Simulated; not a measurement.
# Quasiparticle gap of BaTiO3 (Pm-3m), part 2 of 3

How far does one-shot GW move the HSE06 gap of BaTiO3 (Pm-3m)?

HSE06, then G0W0 on it, plane waves, PAW. Known limits of the many-body steps: finite bands, screening cutoff and k mesh; no spin-orbit coupling in G0W0.

So far. Step 2 (HSE06 levels on the mesh and at listed points): Over mesh and listed points the gap is 3.186 eV, from k = (0.500, 0.500, 0.500) to k = Γ. The least direct gap found is 3.272 eV, at k = Γ.

In doubt: masses and optical values from hybrid runs of this build are listed as unsure, which bears on the screening that GW takes from such a start.

### 3. G0W0 on the 6×6×6 mesh

G0W0 replaces the xc potential by a self-energy built once from the orbitals of the start. Levels are corrected in the window of bands that the input names, at points of the mesh.

This step: G0W0 on HSE06, plane waves, PAW.

The input, input.yaml:

```yaml
crystal:
  lattice:
    - [4.006, 0.0, 0.0]
    - [0.0, 4.006, 0.0]
    - [0.0, 0.0, 4.006]
  atoms:
    - { symbol: Ba, position: [0.5, 0.5, 0.5] }
    - { symbol: Ti, position: [0.0, 0.0, 0.0] }
    - { symbol: O, position: [0.5, 0.0, 0.0] }
    - { symbol: O, position: [0.0, 0.5, 0.0] }
    - { symbol: O, position: [0.0, 0.0, 0.5] }
kpoints:
  mp_grid: { grid: [6, 6, 6] }
hamiltonian:
  xc: hse06
  pseudopotentials: { kind: paw, source: dft }
scf:
  occupations: { method: fixed }
gw:
  n_empty_bands: 382
  ecut_chi: 190.0
  qp_bands: [v2, c2]
  qp_kpoints: band_edges
  screening: { model: contour_deformation }
```

The run is started by

```console
> dft run input.yaml --threads 4 --pin off --max-ram 138240MiB --backend cuda --events-out ev --progress --plain --runs-dir out --devices 1 --max-vram 26GiB
```

Numbers of over 12 decimals in the logs are rounded to 6 here.

What it wrote:

```text
GPUs: using 1 of 1 available (devices: 1).
[...]
GPU FFT provider: cuFFT
GPU libraries: cuBLAS 13.8.2, cuFFT 12.4.0, cuSOLVER 12.3.4
Crystal: 5 atoms, lattice volume = 64.288 Å³
Basis set: ecut = 930 eV, 4139 PW (Γ)
Bands: 25, of which v1, the nominal top of the filled ones, is band 20 counted from 1 (19 counted from 0)
Symmetry: 48 space group operations
[...]
k-points: 20 of 216
[...]
GPU buffer pool allocated for 91125 grid points (all kernels)
[...]
SCF iter   1: F=—  HF=-10146.621167 eV  |F-HF|=—  |Δ(HF+E_count)|=         —  Δρ=9.40e-2  dr2=7.74e0  ethr=1.00e-1  ⟨swp⟩=5.8  Hψ=1563  notcnv=0
[...]
SCF iter   7: F=-10144.570014 eV  HF=-10144.570038 eV  |F-HF|=2.34e-5  |Δ(HF+E_count)|=   7.68e-5  Δρ=4.54e-4  dr2=5.73e-5  ethr=2.47e-6  ⟨swp⟩=4.7  Hψ=1588  notcnv=0
SCF 1 stopped early in 7 iterations: F = -10144.570014 eV  dr2 = 5.73e-5
[...]
GPU FFT provider: cuFFT
GPU libraries: cuBLAS 13.8.2, cuFFT 12.4.0, cuSOLVER 12.3.4
[...]
GPU buffer pool allocated for 91125 grid points (all kernels)
[...]
Frozen-core exchange: fock
SCF iter   1: F=—  HF=-10148.719195 eV  |F-HF|=—  |Δ(HF+E_count)|=         —  Δρ=2.98e-2  dr2=8.77e-1  ethr=1.43e-6  ⟨swp⟩=7.9  Hψ=3123  notcnv=0
[...]
SCF iter   7: F=-10148.529153 eV  HF=-10148.529160 eV  |F-HF|=7.00e-6  |Δ(HF+E_count)|=   2.54e-5  Δρ=9.56e-5  dr2=8.82e-6  ethr=2.87e-7  ⟨swp⟩=2.5  Hψ=1114  notcnv=0
SCF 2 stopped early in 7 iterations: F = -10148.529153 eV  dr2 = 8.82e-6
[...]
hybrid outer 1: dexx = +3.091e-2 eV, tail = 3.97e-5 eV
GPU FFT provider: cuFFT
GPU libraries: cuBLAS 13.8.2, cuFFT 12.4.0, cuSOLVER 12.3.4
GPU buffer pool allocated for 91125 grid points (all kernels)
[...]
Frozen-core exchange: fock
SCF iter   1: F=—  HF=-10148.528658 eV  |F-HF|=—  |Δ(HF+E_count)|=         —  Δρ=8.43e-5  dr2=2.31e-6  ethr=4.96e-7  ⟨swp⟩=3.0  Hψ=1155  notcnv=0
[...]
SCF iter   5: F=-10148.528660 eV  HF=-10148.528660 eV  |F-HF|=1.64e-8  |Δ(HF+E_count)|=   1.29e-7  Δρ=5.98e-6  dr2=2.51e-8  ethr=4.91e-11  ⟨swp⟩=4.5  Hψ=1697  notcnv=0
SCF 3 converged in 5 iterations: F = -10148.528660 eV  dr2 = 2.51e-8
[...]
NSCF: frozen V_eff on 20 k-points
Exchange-term sweep: 0 of 20 (spin, k) points
Exchange-term sweep: 1 of 20 (spin, k) points
Exchange-term sweep: 2 of 20 (spin, k) points
Exchange-term sweep: 3 of 20 (spin, k) points
Exchange-term sweep: 4 of 20 (spin, k) points
Exchange-term sweep: 5 of 20 (spin, k) points
Exchange-term sweep: 6 of 20 (spin, k) points
Exchange-term sweep: 7 of 20 (spin, k) points
Exchange-term sweep: 8 of 20 (spin, k) points
Exchange-term sweep: 9 of 20 (spin, k) points
Exchange-term sweep: 10 of 20 (spin, k) points
Exchange-term sweep: 11 of 20 (spin, k) points
Exchange-term sweep: 12 of 20 (spin, k) points
Exchange-term sweep: 13 of 20 (spin, k) points
Exchange-term sweep: 14 of 20 (spin, k) points
Exchange-term sweep: 15 of 20 (spin, k) points
Exchange-term sweep: 16 of 20 (spin, k) points
Exchange-term sweep: 17 of 20 (spin, k) points
Exchange-term sweep: 18 of 20 (spin, k) points
Exchange-term sweep: 19 of 20 (spin, k) points
Exchange-term sweep: 20 of 20 (spin, k) points
G₀W₀ screening: q 1/20
[... further progress lines ...]
[...]
Free energy (F): -10148.528660 eV
Frozen-core exchange: fock
[...]
Internal energy: -10148.528660 eV  (E = F + TS)
E sigma→0 (E₀):  -10148.528660 eV
Fermi energy:    9.267319 eV
[...]
--- Band table (eV; the first three rows and the last of 20) ---
  k-point 0: bands = [... 16 lower, 8.0792, 9.1746, 9.1746, 9.1746, 12.4579, 12.4579]
  k-point 1: bands = [... 16 lower, 7.8704, 8.5075, 8.9828, 8.9828, 12.4933, 12.9907]
  k-point 2: bands = [... 16 lower, 7.4963, 7.5778, 8.6762, 8.6762, 12.5664, 13.9221]
  k-point 19: bands = [... 16 lower, 6.7888, 9.2673, 9.2673, 9.2673, 15.1591, 15.1591]
  guard bands above this table: 3 of the run's 25 bands. The solve was not asked for them (output.publish_guard_bands: true or output.eigenvalues: true publishes all)
--- G₀W₀: contour deformation, 6 samples at zero and on the imaginary axis and 2 off it, 216 q-points, 382 empty bands' worth ---
  eigenvalues of the whole cell's RPA ε∞ on this k-mesh (on a slab, of 1 + 4πα/V) = 4.7029, 4.7029, 4.7029; static W/v taken at q = 0 is 0.212636
  bands read: the sum over 402 bands ends inside a degenerate multiplet in 2 slots, whose members it reads at an even weight; the widest, k=10: bands 402 to 403 (counted from 1) at 1/2 each
  gw.qp_kpoints: band_edges: 15 of 20 stored k-points solved, in 1 pass; an edge of the gap read off the rows below is read off those points alone
    valence top: of the k-points left out ik 10 came nearest to being solved in a further pass, in band 19 (counted from 1, as in the quasiparticle table): it holds the edge there only if its correction is more favourable than any solved in that band by at least 0.599 eV; those differ by 0.086 eV
    conduction bottom: of the k-points left out ik 5 came nearest to being solved in a further pass, in band 21 (counted from 1, as in the quasiparticle table): it holds the edge there only if its correction is more favourable than any solved in that band by at least 0.544 eV; those differ by 0.072 eV
    ik  band        ε_KS         Σx   Σc(E_QP)       V_xc       Z   E_QP_lin       E_QP  E_QP is
     0    19      9.1746   -26.0331     3.8115   -22.3035  0.7628     9.2564     9.2565  root
     0    20      9.1746   -26.0331     3.8115   -22.3035  0.7628     9.2564     9.2565  root
     0    21     12.4579   -12.0148    -6.2204   -18.6359  0.7697    12.8607    12.8587  root
     0    22     12.4579   -12.0148    -6.2204   -18.6359  0.7697    12.8607    12.8587  root
     1    19      8.9828   -25.8141     3.7696   -22.1193  0.7618     9.0575     9.0576  root
     1    20      8.9828   -25.8141     3.7696   -22.1193  0.7618     9.0575     9.0576  root
     1    21     12.4933   -12.0761    -6.2626   -18.7422  0.7685    12.8989    12.8969  root
     1    22     12.9907   -12.8270    -6.1964   -19.4371  0.7599    13.4066    13.4043  root
     2    19      8.6762   -25.7006     3.8577   -21.9098  0.7598     8.7430     8.7431  root
     2    20      8.6762   -25.7006     3.8577   -21.9098  0.7598     8.7430     8.7431  root
     2    21     12.5664   -12.2088    -6.3523   -18.9704  0.7658    12.9778    12.9757  root
     2    22     13.9221   -13.7723    -6.5258   -20.7110  0.7400    14.3378    14.3350  root
     3    19      8.5426   -25.7082     3.9281   -21.8439  0.7590     8.6063     8.6064  root
     3    20      8.5426   -25.7082     3.9281   -21.8439  0.7590     8.6063     8.6064  root
     3    21     12.6041   -12.2806    -6.4002   -19.0931  0.7643    13.0186    13.0164  root
     3    22     14.3565   -14.1414    -6.7789   -21.3228  0.7289    14.7620    14.7590  root
     4    19      8.7476   -25.4922     3.6729   -21.8839  0.7611     8.8121     8.8122  root
     4    20      8.8209   -25.6305     3.8419   -21.8697  0.7569     8.9018     8.9019  root
     4    21     12.9562   -12.6837    -6.2628   -19.3578  0.7606    13.3698    13.3675  root
     4    22     13.0730   -13.0168    -6.2203   -19.6548  0.7574    13.4932    13.4908  root
     7    19      8.2857   -25.0411     4.0760   -21.0162  0.7501     8.3368     8.3369  root
     7    20      8.9436   -25.6048     4.1008   -21.5957  0.7526     9.0353     9.0354  root
     7    21     13.9042   -13.6548    -6.6074   -20.6716  0.7401    14.3163    14.3136  root
     7    22     14.0047   -13.9119    -6.6059   -20.9296  0.7370    14.4193    14.4165  root
     8    19      8.2121   -25.0828     4.0575   -21.0721  0.7502     8.2588     8.2588  root
     8    20      9.0273   -25.6257     4.1324   -21.5939  0.7520     9.1278     9.1280  root
     8    21     13.9659   -13.7933    -6.6307   -20.8340  0.7380    14.3788    14.3760  root
     8    22     14.3749   -14.1389    -6.8259   -21.3638  0.7281    14.7768    14.7739  root
     9    19      8.3739   -25.2895     4.0402   -21.2895  0.7527     8.4139     8.4140  root
     9    20      9.2145   -25.8153     4.1558   -21.7737  0.7524     9.3286     9.3288  root
     9    21     14.3813   -14.1428    -6.8384   -21.3792  0.7279    14.7822    14.7793  root
     9    22     14.3813   -14.1428    -6.8384   -21.3792  0.7279    14.7822    14.7793  root
    13    19      8.4978   -25.1970     4.1093   -21.1599  0.7500     8.5699     8.5700  root
    13    20      8.8958   -25.5103     4.1195   -21.4866  0.7515     8.9914     8.9915  root
    13    21     14.1141   -13.6183    -6.7287   -20.7428  0.7367    14.5126    14.5099  root
    13    22     14.1781   -13.7804    -6.7001   -20.8774  0.7350    14.5778    14.5750  root
    14    19      8.4152   -25.0300     4.1262   -20.9684  0.7493     8.4796     8.4797  root
    14    20      9.0125   -25.5883     4.1376   -21.5537  0.7517     9.1154     9.1156  root
    14    21     14.1820   -13.8272    -6.7252   -20.9510  0.7344    14.5833    14.5806  root
    14    22     14.5225   -14.0215    -6.9240   -21.3300  0.7260    14.9098    14.9070  root
[...]
17    19      8.9162   -25.4732     4.1411   -21.4295  0.7515     9.0135     9.0137  root
    17    20      9.0576   -25.6524     4.1545   -21.6105  0.7514     9.1701     9.1704  root
    17    21     14.6592   -13.9713    -6.9736   -21.3179  0.7243    15.0349    15.0322  root
    17    22     14.8703   -13.8181    -7.2071   -21.3772  0.7187    15.2249    15.2223  root
    18    19      8.9768   -25.5517     4.1481   -21.5090  0.7515     9.0820     9.0822  root
    18    20      9.2540   -25.8920     4.1541   -21.8607  0.7526     9.3766     9.3769  root
    18    21     14.9324   -14.1195    -7.1685   -21.6458  0.7166    15.2929    15.2902  root
    18    22     14.9324   -14.1195    -7.1685   -21.6458  0.7166    15.2929    15.2902  root
    19    19      9.2673   -25.9182     4.1534   -21.8905  0.7527     9.3929     9.3932  root
    19    20      9.2673   -25.9182     4.1534   -21.8905  0.7527     9.3929     9.3932  root
    19    21     15.1591   -14.1776    -7.3739   -21.8921  0.7096    15.5023    15.4997  root
    19    22     15.1591   -14.1776    -7.3739   -21.8921  0.7096    15.5023    15.4997  root
```

Elapsed: 3 min, on 1 × NVIDIA H100 80GB HBM3 (shared by 3 runs) with 4 threads of AMD EPYC 7R13 (Zen 3), shared host; peak memory 3.3 GiB.

Numbers from this step:

```
bands summed                                    : 402
RPA ε∞ on this mesh (eigenvalues)               : 4.703, 4.703, 4.703
plane waves in the screening matrix             : 389
q-points in the mesh                            : 216
G0W0 gap over the corrected points              : 3.465 eV
k of the valence top                            : -0.5, -0.5, -0.5
k of the conduction bottom                      : 0, 0, 0
starting gap on the mesh                        : 3.191 eV
Z at the valence top                            : 0.7527
Z at the conduction bottom                      : 0.7697
least direct G0W0 gap over the corrected points : 3.602 eV
```

Over 15 of 20 irreducible mesh points the G0W0 gap is 3.465 eV, from k = (-0.500, -0.500, -0.500) to k = Γ. The HSE06 gap of this run on the mesh is 3.191 eV. The two states that bound the G0W0 gap lie that far apart at the start, so the correction of the gap is 3.465 − 3.191 = +0.274 eV. The start of this run differs from the step before in mesh (4×4×4 and 6×6×6), files (soft_1 PAW and hard PAW) and plane-wave cutoff (420 eV and 930 eV). The program's warnings for this run: metallic iterate.

Labels follow the order of the start: v1 is the top filled band, c1 the lowest empty one; levels that stay degenerate share a row, the window can cut a multiplet, doubted levels are not marked in this list, bands outside the window were not corrected, and the list may be a part of the corrected levels. Levels before and after the correction, in eV, zero at the valence-band top of each column:

|  | conduction bottom | valence top |
| --- | --- | --- |
| HSE06 | 3.19 | 0.00 |
| G0W0 | 3.47 | 0.00 |

|  | level | occupation | energy (eV) |
| --- | --- | --- | --- |
| HSE06 | Γ v2-v1 | 2 | -0.093 |
| HSE06 | Γ c1-c2 | 0 | 3.191 |
| HSE06 | (-0.5 -0.5 -0.5) v2-v1 | 2 | 0.000 |
| HSE06 | (-0.5 -0.5 -0.5) c1-c2 | 0 | 5.892 |
| G0W0 | Γ v2-v1 | 2 | -0.137 |
| G0W0 | Γ c1-c2 | 0 | 3.465 |
| G0W0 | (-0.5 -0.5 -0.5) v2-v1 | 2 | 0.000 |
| G0W0 | (-0.5 -0.5 -0.5) c1-c2 | 0 | 6.106 |

The parts of the quasiparticle energy for the two states that bound the G0W0 gap, in eV on the run's own scale (QP = start + Σx + Σc − Vxc, with Σc at the quasiparticle energy):

| edge | k | band | start | Σx | Σc | Vxc | Z | QP |
| --- | --- | --- | --- | --- | --- | --- | --- | --- |
| valence top | (-0.500, -0.500, -0.500) | 19 | 9.267 | −25.918 | 4.153 | −21.890 | 0.753 | 9.393 |
| conduction bottom | Γ | 21 | 12.458 | −12.015 | −6.220 | −18.636 | 0.770 | 12.859 |

For a hybrid start, Vxc holds its share of exact exchange.

(Part 2 of 3 ends here.)

[Paths, hosts, dates, memory and timing lines, banners, echoed tables and standing remarks are left out of the program output.]

[Logs are printed without paths, hosts, clocks, repeated set-up lines and the standing remarks that a program may print on its own settings, such as how far it seeks lower states.]

[Runs of the session that timed out or met a known fault of the program may be left out.]

[Cells called generated may have been cut or substituted from an entry of the Crystallography Open Database or the Materials Project.]

[Hosts, paths, dates, database ids (printed as entryN), source tags and the programs' standing remarks are cut or masked in the printed files.]

[Where an RPA ε∞ is given, it is that of the G0W0 mesh and is not shown converged in it. Names of k-points follow the symmetry that the program found, which can be lower than the space group named. Band edges on a path are those of the sampled points; other points can move an edge, and change direct to indirect where valleys lie close.]

[Hybrid gaps are those of their k-mesh and are not shown converged in it.]
